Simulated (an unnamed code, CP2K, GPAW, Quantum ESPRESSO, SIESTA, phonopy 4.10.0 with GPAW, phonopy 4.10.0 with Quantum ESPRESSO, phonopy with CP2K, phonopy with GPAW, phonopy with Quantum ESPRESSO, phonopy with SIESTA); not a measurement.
# Sb (Antimony): frozen phonons in the unit cell, part 2 of 3

Wanted: relaxed cell and Γ modes of Sb (Antimony), from more than one program.

unnamed code; DFT LDA, scalar-relativistic, plane waves, PAW (first level; the others are named where they enter).

So far, highest optical zone-centre mode (no LO-TO term) (cm⁻¹): step 5 (reference phonons by linear response) 138.

## Step 6: Relaxing the atoms, Quantum ESPRESSO LDA

The cell is kept, and the atoms are brought to rest at this level, so that the force constants belong to its own geometry. Plane waves with GBRV ultrasoft potentials: the basis doesn't move with the atoms and converges with the cutoff.

This step: DFT LDA, plane waves, GBRV ultrasoft pseudopotentials (Quantum ESPRESSO 7.5).

File relax.py:

```python
import os
import numpy as np
from ase.io import read, write
from ase.calculators.espresso import Espresso, EspressoProfile
from ase.constraints import FixSymmetry
from ase.optimize import BFGS

def calculator(label):
    return Espresso(profile=EspressoProfile(command='mpirun -n 4 pw.x -nk 4', pseudo_dir=os.path.abspath('pseudo')), directory=label,
                    pseudopotentials={'Sb': 'Sb.upf'}, kpts=(12, 12, 12),
                    input_data=dict(ecutwfc=40.0, ecutrho=240.0, occupations='smearing', smearing='fd', degauss=0.00735, conv_thr=1e-10,
                                    mixing_beta=0.7, electron_maxstep=200, tprnfor=True, tstress=False))

atoms = read('POSCAR')
atoms.set_constraint(FixSymmetry(atoms, symprec=1e-3))
atoms.calc = calculator('relax')
opt = BFGS(atoms, trajectory='relax.traj')
if not opt.run(fmax=0.002, steps=80):
    raise RuntimeError('relaxation not converged')
print('cell', atoms.cell.cellpar().round(4), 'volume per atom', round(atoms.get_volume() / len(atoms), 4))
```

File POSCAR:

```
Sb
 1.0000000000000000
     2.1475744196932536    1.2399026693146542    3.6536051884894722
    -2.1475744196932536    1.2399026693146542    3.6536051884894722
     0.0000000000000000   -2.4798053386293089    3.6536051884894722
 Sb 
   2
Direct
  0.2358434816912090  0.2358434816912089  0.2358434816912089
  0.7641565183087908  0.7641565183087908  0.7641565183087909
```

Command:

```bash
python relax.py
```

The program printed:

```text
[clock times left out]
Step          Energy          fmax
BFGS:    0    -5022.368586        0.039893
BFGS:    1    -5022.368629        0.035040
BFGS:    2    -5022.368818        0.000657
cell [ 4.4157  4.4157  4.4157 58.2021 58.2021 58.2021] volume per atom 29.1863
```

No atom moved by 0.005 Å in the relaxation.

The free energy falls by 0.1 meV an atom, and the optimiser's largest gradient ends at 6.6e-4 eV/Å.

## Step 7: Forces on displaced atoms, Quantum ESPRESSO LDA

At the zone centre all cells move alike, so single atoms of the unit cell are moved, by 0.02 Å along the few directions that symmetry leaves unlike.

File forces.py:

```python
import os
import numpy as np
from ase.io import read, write
from ase.calculators.espresso import Espresso, EspressoProfile
from glob import glob

def calculator(label):
    return Espresso(profile=EspressoProfile(command='mpirun -n 4 pw.x -nk 4', pseudo_dir=os.path.abspath('pseudo')), directory=label,
                    pseudopotentials={'Sb': 'Sb.upf'}, kpts=(12, 12, 12),
                    input_data=dict(ecutwfc=40.0, ecutrho=240.0, occupations='smearing', smearing='fd', degauss=0.00735, conv_thr=1e-10,
                                    mixing_beta=0.7, electron_maxstep=200, tprnfor=True, tstress=False))

forces = []
for name in sorted(glob('POSCAR-*')):
    atoms = read(name, format='vasp')
    atoms.calc = calculator(name.replace('POSCAR', 'disp'))
    forces.append(atoms.get_forces())
    print(name, 'energy', round(atoms.get_potential_energy(), 6), 'eV  largest force', round(float(abs(forces[-1]).max()), 5), 'eV/A', flush=True)
np.save('forces.npy', np.array(forces))
```

File POSCAR:

```
Sb
 1.0000000000000000
     2.1475744075534027    1.2399026789723757    3.6536051943439301
    -2.1475744075534031    1.2399026789723757    3.6536051943439305
     0.0000000000000000   -2.4798053079447504    3.6536052113121378
 Sb 
   2
Direct
  0.2362708000000000  0.2362708000000001  0.2362708000000000
  0.7637292000000001  0.7637291999999998  0.7637291999999999
```

File displace.py:

```python
import phonopy
from phonopy.interface.calculator import read_crystal_structure, write_supercells_with_displacements

cell, info = read_crystal_structure('POSCAR', interface_mode='vasp')
ph = phonopy.Phonopy(cell, supercell_matrix=[1, 1, 1], primitive_matrix='P')
ph.generate_displacements(distance=0.02)
write_supercells_with_displacements('vasp', ph.supercell, ph.supercells_with_displacements)
ph.save('phonopy_disp.yaml')
print(len(ph.supercells_with_displacements), 'displaced supercells of', len(ph.supercell), 'atoms')
```

Command:

```bash
python displace.py
python forces.py
```

The program printed:

```text
POSCAR-001 energy -5022.368199 eV  largest force 0.06289 eV/A
POSCAR-002 energy -5022.368097 eV  largest force 0.07242 eV/A
```

The largest force components lie between 0.063 and 0.072 eV/Å.

## Step 8: Force constants by phonopy, Quantum ESPRESSO LDA

Forces over shifts give the constants, symmetry fills in the rest, and the drift of the forces is removed so that the acoustic modes vanish at Γ.

File phonons.py:

```python
import numpy as np
import phonopy

ph = phonopy.load('phonopy_disp.yaml', produce_fc=False, is_nac=False)
f = np.load('forces.npy')
ph.forces = f - f.mean(axis=1, keepdims=True)
ph.produce_force_constants()
ph.symmetrize_force_constants()
ph.run_qpoints([[0, 0, 0]])
print('THz', np.round(ph.qpoints.frequencies[0], 3))
ph.set_irreps([0, 0, 0], degeneracy_tolerance=0.05)
ph.show_irreps()
```

Command:

```bash
python phonons.py
```

The program printed:

```text
THz [-0.    -0.     0.     2.587  2.587  4.051]

-------------------------------
  Irreducible representations
-------------------------------
q-point: [0. 0. 0.]
Point group: -3m
Point group at q-point: -3m

Original rotation matrices:

     1         2         3         4         5         6
 --------  --------  --------  --------  --------  --------
  1  0  0  -1  0  0   0  0  1   0  0 -1   0  1  0   0 -1  0
  0  1  0   0 -1  0   1  0  0  -1  0  0   0  0  1   0  0 -1
  0  0  1   0  0 -1   0  1  0   0 -1  0   1  0  0  -1  0  0

     7         8         9        10        11        12
 --------  --------  --------  --------  --------  --------
  0  0 -1   0  0  1   0 -1  0   0  1  0  -1  0  0   1  0  0
  0 -1  0   0  1  0  -1  0  0   1  0  0   0  0 -1   0  0  1
 -1  0  0   1  0  0   0  0 -1   0  0  1   0 -1  0   0  1  0

Transformation matrix:

 0.667 -0.333 -0.333
 0.333  0.333 -0.667
 0.333  0.333  0.333

Rotation matrices after transformation matrix:

     E         i        C3        S6        C3        S6
 --------  --------  --------  --------  --------  --------
  1  0  0  -1  0  0   0 -1  0   0  1  0  -1  1  0   1 -1  0
  0  1  0   0 -1  0   1 -1  0  -1  1  0  -1  0  0   1  0  0
  0  0  1   0  0 -1   0  0  1   0  0 -1   0  0  1   0  0 -1

    C2'       sgd       C2'       sgd       C2'       sgd
 --------  --------  --------  --------  --------  --------
  0  1  0   0 -1  0   1 -1  0  -1  1  0  -1  0  0   1  0  0
  1  0  0  -1  0  0   0 -1  0   0  1  0  -1  1  0   1 -1  0
  0  0 -1   0  0  1   0  0 -1   0  0  1   0  0 -1   0  0  1

Character table:

  1 (  -0.000): Not found. Try adjusting tolerance value in IRREPS.
    ( 3,   0.0) ( 3, 180.0) ( 0,   0.0) ( 0,   0.0) ( 0,   0.0) ( 0,   0.0)
    ( 1, 180.0) ( 1,   0.0) ( 1, 180.0) ( 1,   0.0) ( 1, 180.0) ( 1,   0.0)

  4 (   2.587): Eg
    ( 2,   0.0) ( 2,   0.0) ( 1, 180.0) ( 1, 180.0) ( 1, 180.0) ( 1, 180.0)
    ( 0,   0.0) ( 0,   0.0) ( 0,   0.0) ( 0,   0.0) ( 0,   0.0) ( 0,   0.0)

  6 (   4.051): A1g
    ( 1,   0.0) ( 1,   0.0) ( 1,   0.0) ( 1,   0.0) ( 1,   0.0) ( 1,   0.0)
    ( 1,   0.0) ( 1,   0.0) ( 1,   0.0) ( 1,   0.0) ( 1,   0.0) ( 1,   0.0)
```

Numbers from this step:

* highest optical zone-centre mode (no LO-TO term): 135.1 cm⁻¹
* lowest optical zone-centre mode: 86.28 cm⁻¹

No LO-TO term; unit eigenvectors of the mass-weighted matrix. Modes at Γ:

| mode | frequency (cm⁻¹) |
| --- | --- |
| 1 | 0.0 |
| 2 | 0.0 |
| 3 | 0.0 |
| 4 | 86.3 |
| 5 | 86.3 |
| 6 | 135.1 |

Displacements in mode 5 (86.3 cm⁻¹), the largest set to 1:
```
Sb1  0.00  1.00  0.00
Sb2  0.00 -1.00  0.00
```

Displacements in mode 6 (135.1 cm⁻¹), the largest set to 1:
```
Sb1  0.00  0.00 -1.00
Sb2  0.00  0.00  1.00
```

The highest optical mode goes from 137.6 cm⁻¹ in the first level to 135.1 cm⁻¹ in the same cell.

## Step 9: Side by side: unnamed-code LDA and Quantum ESPRESSO LDA GBRV ultrasoft 40

Modes are matched by rank at each shared wavevector, so modes of unlike symmetry can be paired where their order differs.

Numbers from this step:

* root-mean-square difference: 2.93 cm⁻¹
* largest difference: 3.16 cm⁻¹

Mode numbers are those of the first run; the acoustic modes at Γ are left out. Frequencies side by side, by row:

| q (reciprocal lattice) | mode | unnamed-code LDA (cm⁻¹) | Quantum ESPRESSO LDA GBRV ultrasoft 40 (cm⁻¹) |
| --- | --- | --- | --- |
| 0 0 0 | 4 | 89.44 | 86.28 |
| 0 0 0 | 5 | 89.44 | 86.28 |
| 0 0 0 | 6 | 137.6 | 135.1 |

The largest difference on the solved modes is 3.2 cm⁻¹, 2.3 % of the first level's highest frequency, between 89 and 86 cm⁻¹ as paired by rank.

## Step 10: Atoms to rest in the given cell, GPAW LDA

The cell is kept, and the atoms are brought to rest at this level, so that the force constants belong to its own geometry. Plane waves don't move with the atoms and converge with the cutoff; the PAW setups add fixed atomic parts.

This step: DFT LDA, scalar-relativistic, plane waves, GPAW PAW setups (GPAW 26.7.0).

File relax.py:

```python
import os
import numpy as np
from ase.io import read, write
from gpaw import GPAW, PW, FermiDirac
from ase.constraints import FixSymmetry
from ase.optimize import BFGS

def calculator(label):
    return GPAW(mode=PW(600), xc='LDA', kpts={'size': (12, 12, 12), 'gamma': True}, occupations=FermiDirac(0.1),
                convergence={'forces': 1e-4, 'density': 1e-7}, maxiter=200, txt=label + '.txt')

atoms = read('POSCAR')
atoms.set_constraint(FixSymmetry(atoms, symprec=1e-3))
atoms.calc = calculator('relax')
opt = BFGS(atoms, trajectory='relax.traj')
if not opt.run(fmax=0.002, steps=80):
    raise RuntimeError('relaxation not converged')
print('cell', atoms.cell.cellpar().round(4), 'volume per atom', round(atoms.get_volume() / len(atoms), 4))
```

File POSCAR:

```
Sb
 1.0000000000000000
     2.1475744196932536    1.2399026693146542    3.6536051884894722
    -2.1475744196932536    1.2399026693146542    3.6536051884894722
     0.0000000000000000   -2.4798053386293089    3.6536051884894722
 Sb 
   2
Direct
  0.2358434816912090  0.2358434816912089  0.2358434816912089
  0.7641565183087908  0.7641565183087908  0.7641565183087909
```

Command:

```bash
mpirun -n 4 gpaw python relax.py
```

The program printed:

```text
[clock times left out]
Step          Energy          fmax
BFGS:    0      -10.235184        0.008728
BFGS:    1      -10.235186        0.007702
BFGS:    2      -10.235193        0.000041
cell [ 4.4157  4.4157  4.4157 58.2021 58.2021 58.2021] volume per atom 29.1863
cell [ 4.4157  4.4157  4.4157 58.2021 58.2021 58.2021] volume per atom 29.1863
cell [ 4.4157  4.4157  4.4157 58.2021 58.2021 58.2021] volume per atom 29.1863
cell [ 4.4157  4.4157  4.4157 58.2021 58.2021 58.2021] volume per atom 29.1863
```

Hardly anything moved in the relaxation; the energy changed by under 0.2 meV an atom.

The free energy falls by 0.0 meV an atom, and the optimiser's largest gradient ends at 4.1e-5 eV/Å.

## Step 11: Displaced cells, GPAW LDA

File forces.py:

```python
import os
import numpy as np
from ase.io import read, write
from gpaw import GPAW, PW, FermiDirac
from glob import glob
from ase.parallel import parprint, world

def calculator(label):
    return GPAW(mode=PW(600), xc='LDA', kpts={'size': (12, 12, 12), 'gamma': True}, occupations=FermiDirac(0.1),
                convergence={'forces': 1e-4, 'density': 1e-7}, maxiter=200, txt=label + '.txt')

forces = []
for name in sorted(glob('POSCAR-*')):
    atoms = read(name, format='vasp')
    atoms.calc = calculator(name.replace('POSCAR', 'disp'))
    forces.append(atoms.get_forces())
    parprint(name, 'energy', round(atoms.get_potential_energy(), 6), 'eV  largest force', round(float(abs(forces[-1]).max()), 5), 'eV/A', flush=True)
if world.rank == 0:
    np.save('forces.npy', np.array(forces))
```

File POSCAR:

```
Sb
 1.0000000000000000
     2.1475744075534027    1.2399026789723757    3.6536051943439301
    -2.1475744075534031    1.2399026789723757    3.6536051943439305
     0.0000000000000000   -2.4798053079447504    3.6536052113121378
 Sb 
   2
Direct
  0.2359403000000000  0.2359403000000000  0.2359403000000000
  0.7640597000000001  0.7640596999999998  0.7640597000000000
```

displace.py is that of step 7.

Command:

```bash
python displace.py
mpirun -n 4 gpaw python forces.py
```

The program printed:

```text
POSCAR-001 energy -10.228198 eV  largest force 0.06474 eV/A
POSCAR-002 energy -10.229049 eV  largest force 0.07205 eV/A
```

Numbers from this step:

```yaml
net_force_left_over_by_displaced_cell: 0, 1.00e-5 eV/Å
```

The largest force components lie between 0.065 and 0.072 eV/Å.

## Step 12: From forces to phonons, GPAW LDA

phonons.py is that of step 8.

Command:

```bash
python phonons.py
```

The program printed:

```text
THz [0.    0.    0.    2.575 2.575 4.073]

-------------------------------
  Irreducible representations
-------------------------------
q-point: [0. 0. 0.]
Point group: -3m
Point group at q-point: -3m

Original rotation matrices:

     1         2         3         4         5         6
 --------  --------  --------  --------  --------  --------
  1  0  0  -1  0  0   0  0  1   0  0 -1   0  1  0   0 -1  0
  0  1  0   0 -1  0   1  0  0  -1  0  0   0  0  1   0  0 -1
  0  0  1   0  0 -1   0  1  0   0 -1  0   1  0  0  -1  0  0

     7         8         9        10        11        12
 --------  --------  --------  --------  --------  --------
  0  0 -1   0  0  1   0 -1  0   0  1  0  -1  0  0   1  0  0
  0 -1  0   0  1  0  -1  0  0   1  0  0   0  0 -1   0  0  1
 -1  0  0   1  0  0   0  0 -1   0  0  1   0 -1  0   0  1  0

Transformation matrix:

 0.667 -0.333 -0.333
 0.333  0.333 -0.667
 0.333  0.333  0.333

Rotation matrices after transformation matrix:

     E         i        C3        S6        C3        S6
 --------  --------  --------  --------  --------  --------
  1  0  0  -1  0  0   0 -1  0   0  1  0  -1  1  0   1 -1  0
  0  1  0   0 -1  0   1 -1  0  -1  1  0  -1  0  0   1  0  0
  0  0  1   0  0 -1   0  0  1   0  0 -1   0  0  1   0  0 -1

    C2'       sgd       C2'       sgd       C2'       sgd
 --------  --------  --------  --------  --------  --------
  0  1  0   0 -1  0   1 -1  0  -1  1  0  -1  0  0   1  0  0
  1  0  0  -1  0  0   0 -1  0   0  1  0  -1  1  0   1 -1  0
  0  0 -1   0  0  1   0  0 -1   0  0  1   0  0 -1   0  0  1

Character table:

  1 (  -0.000): Not found. Try adjusting tolerance value in IRREPS.
    ( 3,   0.0) ( 3, 180.0) ( 0,   0.0) ( 0,   0.0) ( 0,   0.0) ( 0,   0.0)
    ( 1, 180.0) ( 1,   0.0) ( 1, 180.0) ( 1,   0.0) ( 1, 180.0) ( 1,   0.0)

  4 (   2.575): Eg
    ( 2,   0.0) ( 2,   0.0) ( 1, 180.0) ( 1, 180.0) ( 1, 180.0) ( 1, 180.0)
    ( 0,   0.0) ( 0,   0.0) ( 0,   0.0) ( 0,   0.0) ( 0,   0.0) ( 0,   0.0)

  6 (   4.073): A1g
    ( 1,   0.0) ( 1,   0.0) ( 1,   0.0) ( 1,   0.0) ( 1,   0.0) ( 1,   0.0)
    ( 1,   0.0) ( 1,   0.0) ( 1,   0.0) ( 1,   0.0) ( 1,   0.0) ( 1,   0.0)
```

Worked out from the results:

- highest optical zone-centre mode (no LO-TO term): 135.9 cm⁻¹
- lowest optical zone-centre mode: 85.9 cm⁻¹

No LO-TO term; unit eigenvectors of the mass-weighted matrix. Modes at Γ:

| mode | frequency (cm⁻¹) |
| --- | --- |
| 1 | 0.0 |
| 2 | 0.0 |
| 3 | 0.0 |
| 4 | 85.9 |
| 5 | 85.9 |
| 6 | 135.9 |

The highest optical mode goes from 137.6 cm⁻¹ in the first level to 135.9 cm⁻¹ in the same cell.

## Step 13: Side by side: unnamed-code LDA and GPAW LDA 600

Modes are paired by rank here, not by symmetry.

Worked out from the results:

```
root-mean-square difference : 3.05 cm⁻¹
largest difference          : 3.54 cm⁻¹
```

Mode numbers are those of the first run; the acoustic modes at Γ are left out. Frequencies side by side, by row:

| q (reciprocal lattice) | mode | unnamed-code LDA (cm⁻¹) | GPAW LDA 600 (cm⁻¹) |
| --- | --- | --- | --- |
| 0 0 0 | 4 | 89.44 | 85.9 |
| 0 0 0 | 5 | 89.44 | 85.9 |
| 0 0 0 | 6 | 137.6 | 135.9 |

The largest difference on the solved modes is 3.5 cm⁻¹, 2.6 % of the first level's highest frequency, between 89 and 86 cm⁻¹ as paired by rank.

## Step 14: Atoms to rest in the given cell, SIESTA LDA DZP

The cell is kept, and the atoms are brought to rest at this level, so that the force constants belong to its own geometry. Strictly confined atomic orbitals (DZP) keep the basis small; forces then carry an error of the basis and a ripple from the real-space grid.

This step: DFT LDA, numerical atomic orbitals (DZP), PseudoDojo norm-conserving pseudopotentials converted to PSML (SIESTA 5.4.2).

File relax.py:

```python
import os
import numpy as np
from ase.io import read, write
from ase.units import Rydberg
from ase.calculators.siesta import Siesta
from ase.calculators.siesta.parameters import Species
from ase.constraints import FixSymmetry
from ase.optimize import BFGS

def calculator(label):
    return Siesta(label='siesta', directory=label, command='mpirun -n 4 siesta < PREFIX.fdf > PREFIX.out', xc='PW92', basis_set='DZP',
                  energy_shift=0.02 * Rydberg, mesh_cutoff=800 * Rydberg, spin='non-polarized', pseudo_path=os.path.abspath('pseudo'), symlink_pseudos=True,
                  species=[Species(symbol=e, basis_set='DZP', pseudopotential=e + '.psml') for e in ['Sb']],
                  fdf_arguments={'kgrid.MonkhorstPack': ['12 0 0 0.0', '0 12 0 0.0', '0 0 12 0.0'], 'SCF.DM.Tolerance': 1e-6, 'MaxSCFIterations': 200, 'SCF.MustConverge': True,
                                 'ElectronicTemperature': '0.1 eV', 'SCF.Mixer.Weight': 0.2, 'SCF.Mixer.History': 8, 'Diag.ParallelOverK': True,
                                 'Grid.CellSampling': ['0.5 0.5 0.0', '0.5 0.0 0.5', '0.0 0.5 0.5']})

atoms = read('POSCAR')
atoms.set_constraint(FixSymmetry(atoms, symprec=1e-3))
atoms.calc = calculator('relax')
opt = BFGS(atoms, trajectory='relax.traj')
if not opt.run(fmax=0.002, steps=80):
    raise RuntimeError('relaxation not converged')
print('cell', atoms.cell.cellpar().round(4), 'volume per atom', round(atoms.get_volume() / len(atoms), 4))
```

File POSCAR:

```
Sb
 1.0000000000000000
     2.1475744196932536    1.2399026693146542    3.6536051884894722
    -2.1475744196932536    1.2399026693146542    3.6536051884894722
     0.0000000000000000   -2.4798053386293089    3.6536051884894722
 Sb 
   2
Direct
  0.2358434816912090  0.2358434816912089  0.2358434816912089
  0.7641565183087908  0.7641565183087908  0.7641565183087909
```

Command:

```bash
python relax.py
```

The program printed:

```text
[clock times left out]
Step          Energy          fmax
BFGS:    0    -4934.563333        0.442851
BFGS:    1    -4934.568518        0.376079
BFGS:    2    -4934.583611        0.069846
BFGS:    3    -4934.584326        0.019455
BFGS:    4    -4934.584388        0.001260
cell [ 4.4157  4.4157  4.4157 58.2021 58.2021 58.2021] volume per atom 29.1863
```

The steps of the relaxation:

| step | energy less that of the first step (eV) | largest force (eV/Å) |
| --- | --- | --- |
| 1 | 0.0000 | 0.4429 |
| 2 | -0.0052 | 0.3761 |
| 3 | -0.0203 | 0.0698 |
| 4 | -0.0210 | 0.0195 |
| 5 | -0.0211 | 0.0013 |

The atoms that moved most (Å):

| atom | dx | dy | dz | length |
| --- | --- | --- | --- | --- |
| Sb1 | 0.000 | 0.000 | 0.053 | 0.053 |
| Sb2 | 0.000 | 0.000 | -0.053 | 0.053 |

Final coordinates:

```cif
data_structure
_symmetry_space_group_name_H-M 'P 1'
_symmetry_Int_Tables_number 1
_cell_length_a 4.4157
_cell_length_b 4.4157
_cell_length_c 4.4157
_cell_angle_alpha 58.202
_cell_angle_beta 58.202
_cell_angle_gamma 58.202
_cell_volume 58.37
loop_
_atom_site_label
_atom_site_type_symbol
_atom_site_fract_x
_atom_site_fract_y
_atom_site_fract_z
_atom_site_occupancy
Sb1 Sb 0.24070 0.24070 0.24070 1
Sb2 Sb 0.75930 0.75930 0.75930 1
```

The free energy falls by 10.5 meV an atom, and the optimiser's largest gradient ends at 0.001 eV/Å.

(Continued in part 3 of 3.)

[Host names and launcher messages were left out of these logs when they were recorded.]

[Logs are printed without paths, hosts, clocks, repeated set-up lines and the standing remarks that a program may print on its own settings, such as how far it seeks lower states.]

[Hosts, paths, dates, database ids (printed as entryN), source tags and the programs' standing remarks are cut or masked in the printed files.]
